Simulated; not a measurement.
# BeTe: convergence and level of theory in optics

Settings are changed, step by step, from a base run on BeTe. The cell comes from an older database entry, whose edges can differ from later determinations, mostly by under a per cent.

Main program and level: unnamed code; DFT, PBE, plane-wave PAW, default files, scalar-relativistic, independent-particle optical response without local fields.

The database entry behind the starting cell differs from later determinations by our own check (an axis about 1.5 % short against later determinations), so it need not match the best structure at ambient conditions.

### 1. Starting point

It takes space group F-43m (No. 216, cubic). Conventional cell: a = 5.540 Å, b = 5.540 Å, c = 5.540 Å, α = 90.00°, β = 90.00°, γ = 90.00°. Nearest to Te lie 4 Be at 2.40 Å. Be has 4 Te at 2.40 Å nearest. Farther neighbours and most contacts between anions are not listed.

As a file:

```cif
data_structure
_symmetry_space_group_name_H-M 'P 1'
_symmetry_Int_Tables_number 1
_cell_length_a 3.9174
_cell_length_b 3.9174
_cell_length_c 3.9174
_cell_angle_alpha 60.000
_cell_angle_beta 60.000
_cell_angle_gamma 60.000
_cell_volume 42.51
loop_
_atom_site_label
_atom_site_type_symbol
_atom_site_fract_x
_atom_site_fract_y
_atom_site_fract_z
_atom_site_occupancy
Te1 Te 0.75000 0.75000 0.75000 1
Be2 Be 0.00000 0.00000 0.00000 1
```

### 2. Spectrum

With the density converged, the vertical transitions are summed over the zone.

input.yaml reads:

```yaml
crystal:
  lattice:
    - [0.0, 2.77, 2.77]
    - [2.77, 0.0, 2.77]
    - [2.77, 2.77, 0.0]
  atoms:
    - { symbol: Te, position: [0.75, 0.75, 0.75] }
    - { symbol: Be, position: [0.0, 0.0, 0.0] }
kpoints:
  mp_grid: { grid: [7, 7, 7] }
scf:
  occupations: { method: fixed }
hamiltonian:
  xc: pbe
  pseudopotentials: { kind: paw }
output:
  optics:
    e_range: [0, 20]
    de: 0.05
    sigma: 0.15
    nscf_kmesh: { grid: [8, 8, 8] }
    bands: { spectra_wanted_up_to: 20 }
```

Command:

```bash
$ dft run input.yaml --threads 4 --pin off --max-ram 8192MiB --backend cpu --events-out ev --progress --plain --runs-dir out
```

Numbers of over 12 decimals in the logs are rounded to 6 here.

The program printed:

```text
[...]
Crystal: 2 atoms, lattice volume = 42.508 Å³
Basis set: ecut = 420 eV, 869 PW (Γ)
Bands: 13, of which v1, the nominal top of the filled ones, is band 9 counted from 1 (8 counted from 0)
[...]
Space group: F-43m (ITA 216), of the structure as read, at distance tolerance 3.5e-5 Å
k-points: 20 of 343 (time reversal used)
[...]
preconditioner: auto → none  [insulator: Δε(μ)=1.926 eV  Ē_g=10.560 eV  n_scr=14 (ndim 8)  ℏωp=16.1 eV  f_vac=0.007  ε∞_Penn≈3.3]
[...]
SCF 1 converged in 10 iterations: F = -7073.406465 eV  dr2 = 1.56e-15
[...]
SCF converged after 10 iterations
Free energy (F): -7073.406465 eV
[...]
Fermi energy:    8.093812 eV
[...]
(head of the table of spectra)
# eps_inf(xx yy zz) = 8.079729 8.079729 8.079729
# eps_inf_bands = all
# eps_inf_summed_bands(xx yy zz) = 8.035383 8.035383 8.035383
# eps_inf_completed(xx yy zz) = 8.079729 8.079729 8.079729
# k_sum = mesh_cells
# eps2_relative_error = 0.0027
# eps_inf_relative_error = 0.0037
# f_sum_n_eff(xx yy zz) = 13.232794 13.232794 13.232794 of n_electrons = 18.000000
# f_sum_n_eff_momentum_only(xx yy zz) = 7.908096 7.908096 7.908096
# n_bands = 30
# n_bands_set_by = photon_energy
# valid_up_to_ev = 28.018097
# evaluated_top_ev = 67.300000
# all_electron_strengths = true
# band_completion = completed
# lanczos_steps = 8
# wanted_up_to_ev = 20.000000
# change_inside_cells = 0.0025 (estimated)
```

The job ended after 3.4 s (4 threads of AMD EPYC 9R14 (Zen 4), shared host; peak memory 0.61 GiB).

This step gave:

- electronic dielectric constant ε∞, mean over x, y and z (by symmetry where fewer were run): 8.080
- absorption onset, first axis (α over 10⁴ cm⁻¹, or the direct gap if that lies higher): 3.585 eV
- main peak of Im epsilon, first axis: 5.117 eV
- photocurrent from vertical transitions in a film 500 nm thick on a perfect mirror (two passes), AM1.5G, no front reflection, all carriers collected: 0.3149 mA/cm²
- least direct gap on the mesh: 3.585 eV
- bands summed: 30
- spectra valid up to: 28.02 eV
- program's estimate of the k-sum error in Im epsilon: 0.27 %
- electrons in the f-sum: 13.23

Im ε, any direction against photon energy; read off at these points:

```csv
photon energy (eV),"Im ε, any direction"
3.00,0
3.50,0.384
4.00,6.81
4.50,14.5
5.00,31.0
5.10,36.2
5.50,17.7
6.00,13.5
6.50,9.20
7.00,6.25
7.50,4.65
8.00,3.44
8.50,2.53
9.00,2.43
9.50,1.93
10.00,1.62
10.50,1.44
11.00,1.20
11.50,1.01
12.00,0.910
12.50,0.747
13.00,0.698
13.50,0.619
14.00,0.555
14.50,0.529
15.00,0.496
15.50,0.422
16.00,0.372
16.50,0.302
17.00,0.264
17.50,0.209
18.00,0.162
18.50,0.171
19.00,0.140
19.50,0.163
20.00,0.175
```

The Im ε, any direction has its highest peak at 5.1 eV. 

### 3. Spin-orbit coupling

Does spin-orbit coupling matter here? It needs spinor wave functions, so it costs several times more.

This step: DFT, PBE, plane-wave PAW, default files, with spin-orbit coupling, independent-particle optical response without local fields.

Changes to input.yaml since step 2:

```diff
@@ -14,3 +14,6 @@
   xc: pbe
-  pseudopotentials: { kind: paw }
+  pseudopotentials: { kind: paw_fr }
+magnetization:
+  noncollinear: true
+  spin_orbit: true
 output:
```

The program printed:

```text
[...]
Crystal: 2 atoms, lattice volume = 42.508 Å³
Basis set: ecut = 420 eV, 869 PW (Γ)
Bands: 26, of which v1, the nominal top of the filled ones, is band 18 counted from 1 (17 counted from 0)
[...]
k-points: 20 of 343 (time reversal used)
[...]
SCF 1 converged in 8 iterations: F = -7076.106445 eV  dr2 = 4.05e-12
[...]
SCF converged after 8 iterations
Magnetization: |M| = 0.0000 μB,  M = (+0.0000, +0.0000, +0.0000) μB
[...]
Free energy (F): -7076.106445 eV
[...]
Fermi energy:    8.390029 eV
[...]
(head of the table of spectra)
# eps_inf(xx yy zz) = 8.106901 8.106901 8.106901
# eps_inf_bands = all
# eps_inf_summed_bands(xx yy zz) = 8.062398 8.062398 8.062398
# eps_inf_completed(xx yy zz) = 8.106901 8.106901 8.106901
# k_sum = mesh_cells
# eps2_relative_error = 0.0020
# eps_inf_relative_error = 0.0037
# f_sum_n_eff(xx yy zz) = 13.226207 13.226207 13.226207 of n_electrons = 18.000000
# f_sum_n_eff_momentum_only(xx yy zz) = 7.905119 7.905119 7.905119
# n_bands = 60
# n_bands_set_by = photon_energy
# valid_up_to_ev = 27.780789
# evaluated_top_ev = 68.150000
# all_electron_strengths = true
# band_completion = completed
# lanczos_steps = 8
# wanted_up_to_ev = 20.000000
# change_inside_cells = 0.0022 (estimated)
```

The job ended after 17 s (4 threads; peak memory 0.98 GiB; 65 s of CPU time).

This step gave:

| Item | Value |
| --- | --- |
| electronic dielectric constant ε∞, mean over x, y and z (by symmetry where fewer were run) | 8.107 |
| absorption onset, first axis (α over 10⁴ cm⁻¹, or the direct gap if that lies higher) | 3.249 eV |
| main peak of Im epsilon, first axis | 5.096 eV |
| photocurrent from vertical transitions in a film 500 nm thick on a perfect mirror (two passes), AM1.5G, no front reflection, all carriers collected | 0.9205 mA/cm² |
| least direct gap on the mesh | 3.249 eV |
| bands summed | 60 |
| spectra valid up to | 27.78 eV |
| program's estimate of the k-sum error in Im epsilon | 0.2 % |

The Im ε has structure finer than the step of the table below, so its rows give means over 1 eV, whole bins alone (the curve runs from 0 to 20 eV). Peaks (eV: height): base run 5.1: 36.2; spin-orbit coupling 5.1: 34.8.

The runs together. Table of Im ε by photon energy; means over each step:

| photon energy (eV) | base run | spin-orbit coupling |
| --- | --- | --- |
| 2 | 0 | 0 |
| 3 | 0.0223 | 0.329 |
| 4 | 6.92 | 7.26 |
| 5 | 24.1 | 23.5 |
| 6 | 13.6 | 13.3 |
| 7 | 6.46 | 6.58 |
| 8 | 3.49 | 3.56 |
| 9 | 2.35 | 2.39 |
| 10 | 1.64 | 1.64 |
| 11 | 1.21 | 1.22 |
| 12 | 0.889 | 0.892 |
| 13 | 0.686 | 0.695 |
| 14 | 0.566 | 0.570 |
| 15 | 0.488 | 0.491 |
| 16 | 0.370 | 0.374 |
| 17 | 0.268 | 0.271 |
| 18 | 0.166 | 0.172 |
| 19 | 0.153 | 0.154 |

ε∞ goes from 8.08 to 8.11, the least direct gap goes from 3.59 to 3.25 eV, the onset goes from 3.59 to 3.25 eV and the main peak goes from 5.12 to 5.10 eV, at 5.1 times the base run's time.

### 4. Results

```
electronic dielectric constant ε∞, mean over x, y and z (by symmetry where fewer were run) (independent particles)                                  : 8.08
absorption onset, first axis (α over 10⁴ cm⁻¹, or the direct gap if that lies higher)                                                               : 3.59 eV
main peak of Im epsilon, first axis                                                                                                                 : 5.12 eV
photocurrent from vertical transitions in a film 500 nm thick on a perfect mirror (two passes), AM1.5G, no front reflection, all carriers collected : 0.315 mA/cm²
```

What this shows: ε∞ changes by under 1 % in “spin-orbit coupling”. Lines 0.15 eV wide carry a tail of absorption under the direct gap, past the threshold already at 3.46 eV. Excitons and phonon-assisted transitions are missing, and so are local fields; PBE gaps are as a rule too small, which pulls the onset down and ε∞ up. In the base run ε includes the program's bounded estimate of what the bands above those summed add. Spin-orbit coupling is left out of the base run although heavy atoms are present.

[Logs are printed without paths, hosts, clocks, repeated set-up lines and the standing remarks that a program may print on its own settings, such as how far it seeks lower states.]

[Hosts, paths, dates, database ids (printed as entryN), source tags and the programs' standing remarks are cut or masked in the printed files.]
